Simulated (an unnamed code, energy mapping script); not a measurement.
## VCl2O monolayer: J from the energies of magnetic orders

Aim: the exchange couplings of VCl2O monolayer from the energies of a few collinear orders, and the ordering temperature that they give.

Method: PBE with 15 % exact exchange on V d, ortho-atomic projectors; plane waves, collinear spin, no spin–orbit coupling, in the unnamed code.

**1. Set-up**

The cell holds 4 atoms: 1 V, 2 Cl and 1 O. Its edges and angles: a = 3.642 Å, b = 3.518 Å, c = 18.329 Å, α = 90.0°, β = 90.0°, γ = 90.0°. It derives from VCl2O. one layer cut from the bulk crystal, unrelaxed, 15 A of vacuum. Vacuum lies along c.

The cell comes from a database of computed structures, and need not be the one that the compound takes in experiment.

Exact exchange inside the open shell alone is meant to stand in for a hybrid functional at about the cost of a +U run; the other states stay uncorrected.

**2. Parallel start in cell A (8 atoms)**

The parallel order is the zero of energy for this cell and mesh.

Contents of input.yaml:

```yaml
crystal:
  lattice:
    - [3.64216, 3.517888, 0.0]
    - [0.0, 7.035776, 0.0]
    - [0.0, 0.0, 18.329395]
  atoms:
    - { symbol: V, position: [0.5, 0.75, 0.5], spin: 2.0 }
    - { symbol: V, position: [0.5, 0.25, 0.5], spin: 2.0 }
    - { symbol: Cl, position: [0.5, 0.0, 0.409179] }
    - { symbol: Cl, position: [0.5, 0.5, 0.409179] }
    - { symbol: Cl, position: [0.5, 0.0, 0.590821] }
    - { symbol: Cl, position: [0.5, 0.5, 0.590821] }
    - { symbol: O, position: [0.0, 0.0, 0.5] }
    - { symbol: O, position: [0.0, 0.5, 0.5] }
magnetization:
  spin_polarized: true
kpoints:
  mp_grid: { grid: [7, 7, 1] }
hamiltonian:
  xc: pbe
  hubbard:
    sites: [{ species: V, l: d, exx: { coeff: 0.15 } }]
    projectors: ortho-atomic
scf:
  occupations: { method: fermi_dirac, width: 0.05 }
output:
  eigenvalues: true
```

Run with:

```sh
> dft run input.yaml --threads 4 --pin off --max-ram 8192MiB --backend cpu --events-out ev --progress --plain --runs-dir out
```

Numbers of over 12 decimals in the logs are rounded to 6 here.

The log of the run:

```text
Engine: dft, aarch64-unknown-linux-gnu
Pseudopotentials: kind: paw
Pseudopotential: V, paw, valence charge 13, recommended cutoff 420 eV (normal), V.paw
Pseudopotential: Cl, paw, valence charge 7, recommended cutoff 420 eV (normal), Cl.paw
Pseudopotential: O, paw, valence charge 6, recommended cutoff 420 eV (normal), O.paw
Functional definition: PBE
  parameter kappa = 0.804
  parameter beta = 0.066725
  exchange = pbe_x(kappa = kappa, mu = beta*pi^2/3)
  correlation = pbe_c(beta = beta)
Crystal: 8 atoms, lattice volume = 469.698 Å³
Basis set: ecut = 420 eV, 9179 PW (Γ)
Bands: 43, of which v1, the nominal top of the filled ones, is band 33 counted from 1 (32 counted from 0)
Symmetry: 16 space group operations
Space group: Pmmm (ITA 47), of the structure as read, at distance tolerance 7.8e-5 Å
Magnetic group: BNS 47.249 (UNI 347), of the structure as read, at distance tolerance 7.8e-5 Å
k-points: 16 of 49
Non-local potential: V, projectors of the file, l = 0: 3, l = 1: 2, l = 2: 3, l = 3: 1
Non-local potential: Cl, projectors of the file, l = 0: 2, l = 1: 2, l = 2: 2
Non-local potential: O, projectors of the file, l = 0: 2, l = 1: 2, l = 2: 1
PAW form: soft (Blöchl's): semilocal exchange-correlation on the pseudo side does not see the compensation charge
PAW one-centre angular grid: V, 590 points (default); XC on 64 Gauss nodes
PAW one-centre angular grid: Cl, 110 points (default); XC on 64 Gauss nodes
PAW one-centre angular grid: O, 110 points (default); XC on 64 Gauss nodes
Initial density: superposition of atomic densities (neutral atoms: chi_scale 0, normalization atom)
Starting moments: Σ|m| = 4 μB on 2 of 8 sites
Initial wavefunctions: pseudopotential atomic-orbital guess
Functional: x = pbe(κ = 0.804, μ = 0.219515), c = pbe(β = 0.066725)
SCF iter   1: F=—  HF=-11285.567581 eV  |F-HF|=—  |Δ(HF+E_count)|=         —  Δρ=5.30e-2 (↑5.30e-2 ↓3.39e-2)  dr2=3.29e1  dr2_m=1.84e0  M=2.000 μB ∫|m|=2.521 μB  β_m=0.30  ethr=3.10e-3  ⟨swp⟩=8.9  Hψ=6016  notcnv=0
preconditioner: auto → none  [metal: Δε(μ)=0.050 eV  Ē_g=9.542 eV  σ=0.050 eV  W_gap=0.23  n_scr=66 (ndim 8)  ℏωp=11.6 eV  f_vac=0.650  D(μ)=4.82/eV (n_scr^D=18)  sad-step TF]
SCF iter   2: F=—  HF=-11279.198603 eV  |F-HF|=—  |Δ(HF+E_count)|=    6.37e0  Δρ=1.47e-2 (↑1.47e-2 ↓1.45e-2)  dr2=1.75e0  dr2_m=5.41e-1  M=2.000 μB ∫|m|=3.278 μB  β_m=0.30  ethr=3.10e-3  ⟨swp⟩=3.2  Hψ=3755  notcnv=0  defer=37
SCF iter   3: F=—  HF=-11279.222566 eV  |F-HF|=—  |Δ(HF+E_count)|=   2.40e-2  Δρ=1.47e-2 (↑1.47e-2 ↓9.41e-3)  dr2=5.24e-1  dr2_m=3.94e-1  M=2.000 μB ∫|m|=3.240 μB  β_m=0.30  ethr=2.64e-3  ⟨swp⟩=2.5  Hψ=2507  notcnv=0  defer=46
SCF iter   4: F=—  HF=-11279.458065 eV  |F-HF|=—  |Δ(HF+E_count)|=   2.35e-1  Δρ=1.05e-2 (↑1.05e-2 ↓7.42e-3)  dr2=1.78e-1  dr2_m=2.31e-1  M=2.000 μB ∫|m|=3.249 μB  β_m=1.00  ethr=7.94e-4  ⟨swp⟩=2.4  Hψ=2083  notcnv=0  defer=52
SCF iter   5: F=—  HF=-11279.700240 eV  |F-HF|=—  |Δ(HF+E_count)|=   2.42e-1  Δρ=3.05e-3 (↑3.05e-3 ↓1.16e-3)  dr2=5.20e-2  dr2_m=7.82e-3  M=2.000 μB ∫|m|=3.132 μB  β_m=0.30  ethr=2.70e-4  ⟨swp⟩=2.8  Hψ=2817  notcnv=0  defer=52
SCF iter   6: F=—  HF=-11279.806430 eV  |F-HF|=—  |Δ(HF+E_count)|=   1.06e-1  Δρ=2.26e-3 (↑1.44e-3 ↓2.26e-3)  dr2=5.54e-2  dr2_m=3.64e-3  M=2.000 μB ∫|m|=3.125 μB  β_m=1.00  ethr=7.88e-5  ⟨swp⟩=2.3  Hψ=2624  notcnv=0  defer=50
SCF iter   7: F=—  HF=-11279.853960 eV  |F-HF|=—  |Δ(HF+E_count)|=   4.75e-2  Δρ=1.32e-3 (↑1.32e-3 ↓4.49e-4)  dr2=4.65e-3  dr2_m=2.71e-3  M=2.000 μB ∫|m|=3.003 μB  β_m=0.30  ethr=7.88e-5  ⟨swp⟩=2.0  Hψ=2233  notcnv=0  defer=50
SCF iter   8: F=—  HF=-11279.885089 eV  |F-HF|=—  |Δ(HF+E_count)|=   3.11e-2  Δρ=8.38e-4 (↑8.38e-4 ↓8.12e-4)  dr2=1.74e-4  dr2_m=2.78e-3  M=2.000 μB ∫|m|=2.960 μB  β_m=0.30  ethr=7.04e-6  ⟨swp⟩=2.0  Hψ=2305  notcnv=0  defer=50
Mixer restart at iter 8: flushing history
spin-set hold released at iteration 8 (site moments contracting): the magnetisation degrees of freedom join the quasi-Newton model from the next iteration; the mixer history was flushed
SCF iter   9: F=—  HF=-11279.902044 eV  |F-HF|=—  |Δ(HF+E_count)|=   1.70e-2  Δρ=9.93e-4 (↑9.93e-4 ↓7.51e-4)  dr2=3.63e-4  dr2_m=3.19e-3  M=2.000 μB ∫|m|=2.914 μB  β_m=0.65  ethr=2.64e-7  ⟨swp⟩=2.0  Hψ=2410  notcnv=0  defer=50
SCF iter  10: F=—  HF=-11279.933650 eV  |F-HF|=—  |Δ(HF+E_count)|=   3.16e-2  Δρ=2.05e-3 (↑1.48e-3 ↓2.05e-3)  dr2=7.56e-2  dr2_m=4.32e-4  M=2.000 μB ∫|m|=2.781 μB  β_m=0.40  ethr=2.64e-7  ⟨swp⟩=3.9  Hψ=3544  notcnv=0  defer=50  recentre
SCF iter  11: F=—  HF=-11279.924060 eV  |F-HF|=—  |Δ(HF+E_count)|=   9.59e-3  Δρ=9.38e-4 (↑9.38e-4 ↓4.21e-4)  dr2=1.58e-3  dr2_m=1.99e-3  M=2.000 μB ∫|m|=2.761 μB  β_m=0.66  ethr=2.64e-7  ⟨swp⟩=3.2  Hψ=3637  notcnv=0  defer=51
SCF iter  12: F=—  HF=-11279.925555 eV  |F-HF|=—  |Δ(HF+E_count)|=   1.50e-3  Δρ=2.22e-4 (↑1.25e-4 ↓2.22e-4)  dr2=8.37e-4  dr2_m=4.35e-5  M=2.000 μB ∫|m|=2.681 μB  β_m=0.51  ethr=2.64e-7  ⟨swp⟩=2.5  Hψ=2725  notcnv=0  defer=51
SCF iter  13: F=—  HF=-11279.925505 eV  |F-HF|=—  |Δ(HF+E_count)|=   5.00e-5  Δρ=2.30e-4 (↑2.30e-4 ↓8.35e-5)  dr2=5.55e-4  dr2_m=3.52e-5  M=2.000 μB ∫|m|=2.678 μB  β_m=0.39  ethr=2.64e-7  ⟨swp⟩=3.0  Hψ=2345  notcnv=0  defer=51
SCF iter  14: F=—  HF=-11279.925416 eV  |F-HF|=—  |Δ(HF+E_count)|=   8.95e-5  Δρ=8.22e-5 (↑8.22e-5 ↓1.97e-5)  dr2=4.05e-5  dr2_m=8.99e-6  M=2.000 μB ∫|m|=2.672 μB  β_m=0.63  ethr=2.64e-7  ⟨swp⟩=2.0  Hψ=2024  notcnv=0  defer=51
SCF iter  15: F=—  HF=-11279.925334 eV  |F-HF|=—  |Δ(HF+E_count)|=   8.17e-5  Δρ=2.69e-5 (↑2.69e-5 ↓6.97e-6)  dr2=2.95e-6  dr2_m=1.02e-6  M=2.000 μB ∫|m|=2.669 μB  β_m=0.61  ethr=6.13e-8  ⟨swp⟩=2.0  Hψ=1980  notcnv=0  defer=51
iter 16 did not close the SCF: its close was put off for a magnetic moment that had not settled (scf_convergence_deferred on its scf_iter line)
SCF iter  16: F=-11279.925334 eV  HF=-11279.925334 eV  |F-HF|=3.69e-10  |Δ(HF+E_count)|=   8.68e-8  Δρ=3.07e-6 (↑3.07e-6 ↓1.63e-6)  dr2=2.05e-8  dr2_m=2.10e-8  M=2.000 μB ∫|m|=2.668 μB  β_m=0.77  ethr=1.52e-10  ⟨swp⟩=11.2  Hψ=5812  notcnv=0
SCF iter  17: F=-11279.925334 eV  HF=-11279.925334 eV  |F-HF|=6.42e-10  |Δ(HF+E_count)|=   2.00e-8  Δρ=7.64e-7 (↑7.64e-7 ↓4.86e-7)  dr2=1.43e-9  dr2_m=1.40e-9  M=2.000 μB ∫|m|=2.668 μB  ethr=3.10e-11  ⟨swp⟩=1.0  Hψ=3809  notcnv=0
SCF 1 converged in 17 iterations: F = -11279.925334 eV  dr2 = 1.43e-9
  greatest PAW one-centre occupation: 1.000 electrons in one spin orbital (limit 2), on the V atom at site 1 (counted from 0), in its partial waves of l = 0
SCF converged after 17 iterations
Magnetization: 2.0000 μB (34.0000 up, 32.0000 down)
Absolute magnetization: 2.6661 μB (∫|ρ↑−ρ↓|, with the PAW one-centre terms)
Spin contamination: 0.0361 ħ² per cell (⟨S²⟩ above its minimum at these occupations)
Per-site moments (μB) at R_I (Å): [(0.814615, 0.7511955), (0.814615, 0.7511955), (-0.019571, 0.998990), (-0.019571, 0.998990), (-0.019571, 0.998990), (-0.019571, 0.998990), (-0.091797, 0.7511955), (-0.091797, 0.7511955)]
Free energy (F): -11279.925334 eV
Harris-Foulkes:  -11279.925334 eV  (|F-HF|=6.42e-10)
Internal energy: -11279.925328 eV  (E = F + TS)
E sigma→0 (E₀):  -11279.925331 eV
Entropy (-TS):   -0.000006 eV (-0.001 meV/atom)
Fermi energy:    -3.239448 eV
--- Per-component energies (eV) ---
  E_band       = -1232.486383
  E_kinetic    = 1654.240778
  E_local      = -33078.701512  (includes V_loc(G=0)·N_el)
  E_nonlocal   = 109.725752
  E_hartree    = 15760.876763
  E_xc         = -832.818430
  E_vxc        = -1001.297276  (∫ρ·V_xc dr)
  E_hubbard    = 5.409760  (on-site DFT+U / exact-exchange correction)
  E_vhub       = 3.316504  (the Hubbard potential's part of the band-sum identity)
  E_paw        = -5171.165652  (= ΣΔE_a)
  E_vpaw       = -441.530907  (= ΣTr[D̂ρ^β])
  E_aug_tail   = 0.005705  (compensation charges beyond the density's cutoff)
  E_ewald      = 10272.501507
  E_smearing   = -0.000006  (= −TS)
  E_closure    = -0.000000  (closes the sum)
  Σ components = -11279.925334   (vs F -11279.925334, Δ=0.00e0)
--- On-site exact exchange (per corrected site; eV) ---
  site 0 (l=d): alpha=0.1500 dc=exchange radial=all-electron (raw norm 1.0000)  F^k = [17.7785, 7.9231, 4.8756, 0.0000]  J_bar=0.9142  alpha(F0-J_bar)=2.5296
           E_x^HF=-16.502092  E_dc=-34.534627  alpha(E_x^HF-E_dc)=2.704880
  site 1 (l=d): alpha=0.1500 dc=exchange radial=all-electron (raw norm 1.0000)  F^k = [17.7785, 7.9231, 4.8756, 0.0000]  J_bar=0.9142  alpha(F0-J_bar)=2.5296
           E_x^HF=-16.502092  E_dc=-34.534627  alpha(E_x^HF-E_dc)=2.704880
--- Band table (eV; the first three rows and the last of 32) ---
  k-point 0 ↑: bands = [... 29 lower, -4.4845, -4.3415, -4.1479, -4.1282, -4.0723, -2.7104, -2.1316, -0.8732, ... 6 higher]
  k-point 1 ↑: bands = [... 29 lower, -4.3533, -4.3214, -4.2868, -4.0821, -4.0400, -2.5153, -2.1189, -0.7220, ... 6 higher]
  k-point 2 ↑: bands = [... 29 lower, -4.4714, -4.3982, -4.0588, -3.9775, -3.9283, -2.1282, -1.9988, -0.9530, ... 6 higher]
  k-point 15 ↓: bands = [... 29 lower, -4.5275, -4.4557, -4.1963, -2.0863, -1.6388, -1.0465, -0.6470, -0.2043, ... 6 higher]
Occupation matrices written to <dir>
```

It took 20 s on 4 threads of Arm Neoverse V1, shared host; peak memory 1.4 GiB; 78 s of CPU time.

Reading the cycles: dr2 is the Hartree energy of the density residual (eV), the measure of convergence; HF is the Harris–Foulkes estimate of the energy, which meets the free energy F at convergence.

Spin moment in the sphere by atom:

```tsv
atom	spin moment in the sphere (μB)
V1	0.815
V2	0.815
Cl3	-0.020
Cl4	-0.020
Cl5	-0.020
Cl6	-0.020
O7	-0.092
O8	-0.092
```

The run ends ferromagnetic.

**3. Run 2 (compensated +−; cell A, 8 atoms)**

This order reverses 2 of the 2 neighbours at 3.52 Å, 2 of the 2 neighbours at 3.64 Å and 0 of the 4 neighbours at 5.06 Å, counted for an average magnetic atom.

Edit input.yaml of step 2 so:

```diff
@@ -7,3 +7,3 @@
     - { symbol: V, position: [0.5, 0.75, 0.5], spin: 2.0 }
-    - { symbol: V, position: [0.5, 0.25, 0.5], spin: 2.0 }
+    - { symbol: V, position: [0.5, 0.25, 0.5], spin: -2.0 }
     - { symbol: Cl, position: [0.5, 0.0, 0.409179] }
```

The log of the run:

```text
[...]
Crystal: 8 atoms, lattice volume = 469.698 Å³
Basis set: ecut = 420 eV, 9179 PW (Γ)
Bands: 43, of which v1, the nominal top of the filled ones, is band 33 counted from 1 (32 counted from 0)
Symmetry: 8 space group operations
[...]
k-points: 16 of 49
[...]
Starting moments: Σ|m| = 4 μB on 2 of 8 sites
Starting magnetic order: antiferromagnet; a translation exchanges its spin sublattices: spin-degenerate at every k-point
[...]
SCF iter   1: F=—  HF=-11285.245286 eV  |F-HF|=—  |Δ(HF+E_count)|=         —  Δρ=4.54e-2 (↑4.54e-2 ↓4.54e-2)  dr2=3.20e1  dr2_m=2.13e0  M=0.000 μB ∫|m|=2.326 μB  β_m=0.30  ethr=3.10e-3  ⟨swp⟩=7.5  Hψ=5869  notcnv=0  defer=3
[...]
SCF iter   2: F=—  HF=-11279.400576 eV  |F-HF|=—  |Δ(HF+E_count)|=    5.84e0  Δρ=1.54e-2 (↑1.54e-2 ↓1.54e-2)  dr2=1.69e0  dr2_m=5.89e-1  M=-0.000 μB ∫|m|=2.850 μB  β_m=0.30  ethr=3.10e-3  ⟨swp⟩=3.2  Hψ=3752  notcnv=0  defer=32
[...]
spin=Collinear: Resta preconditioning applied to the charge; magnetization (m = ρ↑ − ρ↓) channel mixes plain (no charge-response kernel on spin).
SCF iter   3: F=—  HF=-11279.507174 eV  |F-HF|=—  |Δ(HF+E_count)|=   1.07e-1  Δρ=1.10e-2 (↑1.10e-2 ↓1.10e-2)  dr2=4.34e-1  dr2_m=3.10e-1  M=0.000 μB ∫|m|=2.832 μB  β_m=0.30  ethr=2.57e-3  ⟨swp⟩=2.0  Hψ=2338  notcnv=0  defer=32
[...]
SCF iter  15: F=-11279.924110 eV  HF=-11279.924110 eV  |F-HF|=3.09e-8  |Δ(HF+E_count)|=   1.05e-7  Δρ=1.46e-6 (↑1.46e-6 ↓1.18e-6)  dr2=3.74e-8  dr2_m=2.29e-9  M=-0.000 μB ∫|m|=2.389 μB  ethr=1.52e-10  ⟨swp⟩=1.1  Hψ=3885  notcnv=0
SCF 1 converged in 15 iterations: F = -11279.924110 eV  dr2 = 3.74e-8
[...]
SCF converged after 15 iterations
Magnetization: -0.0000 μB (33.0000 up, 33.0000 down)
Absolute magnetization: 2.3825 μB (∫|ρ↑−ρ↓|, with the PAW one-centre terms)
[...]
Per-site moments (μB) at R_I (Å): [(0.781875, 0.7511955), (-0.781883, 0.7511955), (3.566885611222944e-7, 0.998990), (3.56688561078811e-7, 0.998990), (3.5668856114718634e-7, 0.998990), (3.566885610448817e-7, 0.998990), (1.7371853073099002e-6, 0.7511955), (1.7371853073673542e-6, 0.7511955)]
Free energy (F): -11279.924110 eV
[...]
Internal energy: -11279.924110 eV  (E = F + TS)
E sigma→0 (E₀):  -11279.924110 eV
Entropy (-TS):   -0.000000 eV (-0.000 meV/atom)
Fermi energy:    -3.129567 eV
[...]
--- On-site exact exchange (per corrected site; eV) ---
[...]
E_x^HF=-16.426266  E_dc=-34.482796  alpha(E_x^HF-E_dc)=2.708479
[...]
E_x^HF=-16.426766  E_dc=-34.483817  alpha(E_x^HF-E_dc)=2.708558
--- Band table (eV; the first three rows and the last of 32) ---
  k-point 0 ↑: bands = [... 29 lower, -4.3642, -4.3003, -4.2128, -4.1013, -2.4185, -1.8905, -1.0574, -0.6176, ... 6 higher]
  k-point 1 ↑: bands = [... 29 lower, -4.3694, -4.3568, -4.2725, -4.0676, -2.2562, -1.8764, -0.9391, -0.6795, ... 6 higher]
  k-point 2 ↑: bands = [... 29 lower, -4.4527, -4.3798, -4.1044, -3.9557, -1.9203, -1.7711, -0.8081, -0.7641, ... 6 higher]
  k-point 15 ↓: bands = [... 29 lower, -4.4650, -4.4500, -4.1893, -4.1411, -2.4841, -1.9963, -1.0004, -0.6751, ... 6 higher]
Occupation matrices written to <dir>
```

Wall time 20 s (4 threads); peak memory 1.4 GiB; 75 s of CPU time.

Spin moment in the sphere by atom:

```tsv
atom	spin moment in the sphere (μB)
V1	0.782
V2	-0.782
Cl3	0.000
Cl4	0.000
Cl5	0.000
Cl6	0.000
O7	0.000
O8	0.000
```

The run ends antiferromagnetic, 0.61 meV a magnetic atom above the parallel order of its cell, a difference that unlike orbital or electronic states can set, not exchange alone.

**4. Run 3 (parallel; cell B, 8 atoms)**

A new cell needs its own zero of energy.

This run holds the same structure in another cell (a 5.064 → 7.284 Å, b 7.036 → 3.518 Å, γ 46.0 → 90.0°).

input.yaml, the sections that differ from step 3:

```yaml
crystal:
  lattice:
    - [7.28432, 0.0, 0.0]
    - [0.0, 3.517888, 0.0]
    - [0.0, 0.0, 18.329395]
  atoms:
    - { symbol: V, position: [0.25, 0.0, 0.5], spin: 2.0 }
    - { symbol: V, position: [0.75, 0.0, 0.5], spin: 2.0 }
    - { symbol: Cl, position: [0.25, 0.5, 0.409179] }
    - { symbol: Cl, position: [0.75, 0.5, 0.409179] }
    - { symbol: Cl, position: [0.25, 0.5, 0.590821] }
    - { symbol: Cl, position: [0.75, 0.5, 0.590821] }
    - { symbol: O, position: [0.0, 0.0, 0.5] }
    - { symbol: O, position: [0.5, 0.0, 0.5] }
kpoints:
  mp_grid: { grid: [4, 7, 1] }
# magnetization, hamiltonian, scf, output: as in step 3
```

The log of the run:

```text
[...]
Crystal: 8 atoms, lattice volume = 469.698 Å³
Basis set: ecut = 420 eV, 9139 PW (Γ)
Bands: 43, of which v1, the nominal top of the filled ones, is band 33 counted from 1 (32 counted from 0)
Symmetry: 16 space group operations
[...]
k-points: 12 of 28
[...]
Starting moments: Σ|m| = 4 μB on 2 of 8 sites
[...]
k-point 1 ↑: bands = [... 29 lower, -4.5229, -4.4421, -4.2340, -4.0434, -3.8692, -2.5937, -2.2300, -0.8688, ... 6 higher]
  k-point 2 ↑: bands = [... 29 lower, -4.5785, -4.4639, -4.3140, -3.9313, -3.7994, -2.4939, -2.3722, -0.9181, ... 6 higher]
  k-point 11 ↓: bands = [... 29 lower, -4.7259, -4.1074, -4.1074, -0.9469, -0.9469, -0.9265, -0.9265, -0.4355, ... 6 higher]
Occupation matrices written to <dir>
[key lines of the parts left out:]
SCF converged after 17 iterations
Magnetization: 2.0000 μB (34.0000 up, 32.0000 down)
Free energy (F): -11279.924229 eV
Fermi energy:    -3.251117 eV
```

The job ended after 16 s (4 threads; peak memory 1.2 GiB).

The run ends ferromagnetic. For each magnetic atom its energy differs from the parallel run of the first cell by 0.55 meV, an error that one common reference would have brought in.

**5. Order 4: compensated +−, cell B of 8 atoms**

This order reverses 0 of the 2 neighbours at 3.52 Å, 2 of the 2 neighbours at 3.64 Å and 4 of the 4 neighbours at 5.06 Å, counted for an average magnetic atom.

Edit input.yaml of step 4 so:

```diff
@@ -7,3 +7,3 @@
     - { symbol: V, position: [0.25, 0.0, 0.5], spin: 2.0 }
-    - { symbol: V, position: [0.75, 0.0, 0.5], spin: 2.0 }
+    - { symbol: V, position: [0.75, 0.0, 0.5], spin: -2.0 }
     - { symbol: Cl, position: [0.25, 0.5, 0.409179] }
```

The log of the run:

```text
[...]
Crystal: 8 atoms, lattice volume = 469.698 Å³
Basis set: ecut = 420 eV, 9139 PW (Γ)
Bands: 43, of which v1, the nominal top of the filled ones, is band 33 counted from 1 (32 counted from 0)
Symmetry: 8 space group operations
[...]
k-points: 12 of 28
[...]
Starting moments: Σ|m| = 4 μB on 2 of 8 sites
[...]
k-point 1 ↑: bands = [... 29 lower, -4.5272, -4.4872, -4.2331, -3.9532, -2.3002, -1.9784, -0.9503, -0.8393, ... 6 higher]
  k-point 2 ↑: bands = [... 29 lower, -4.5400, -4.4358, -4.3719, -3.8683, -2.2230, -2.1180, -0.8785, -0.5913, ... 6 higher]
  k-point 11 ↓: bands = [... 29 lower, -4.7062, -4.1867, -4.0772, -3.9869, -1.5252, -1.4802, -0.9608, -0.9331, ... 6 higher]
Occupation matrices written to <dir>
[key lines of the parts left out:]
SCF converged after 15 iterations
Magnetization: 0.0000 μB (33.0000 up, 33.0000 down)
Free energy (F): -11279.918156 eV
Fermi energy:    -3.130790 eV
```

Run time: 15 s. Hardware: 4 threads; peak memory 1.2 GiB; 59 s of CPU time.

The run ends antiferromagnetic, 3.04 meV a magnetic atom above the parallel order of its cell, a difference that unlike orbital or electronic states can set, not exchange alone.

(Part 1 of 2 ends here.)

[Logs and program files are shortened in this print: banners, set-up blocks, solver, clock and traceback lines can be left out without a mark of their own.]

[Logs are printed without paths, hosts, clocks, repeated set-up lines and the standing remarks that a program may print on its own settings, such as how far it seeks lower states.]

[Hosts, paths, dates, database ids (printed as entryN), source tags and the programs' standing remarks are cut or masked in the printed files.]

[Where a cell is said to come from a database of computed structures, the database is the Materials Project.]
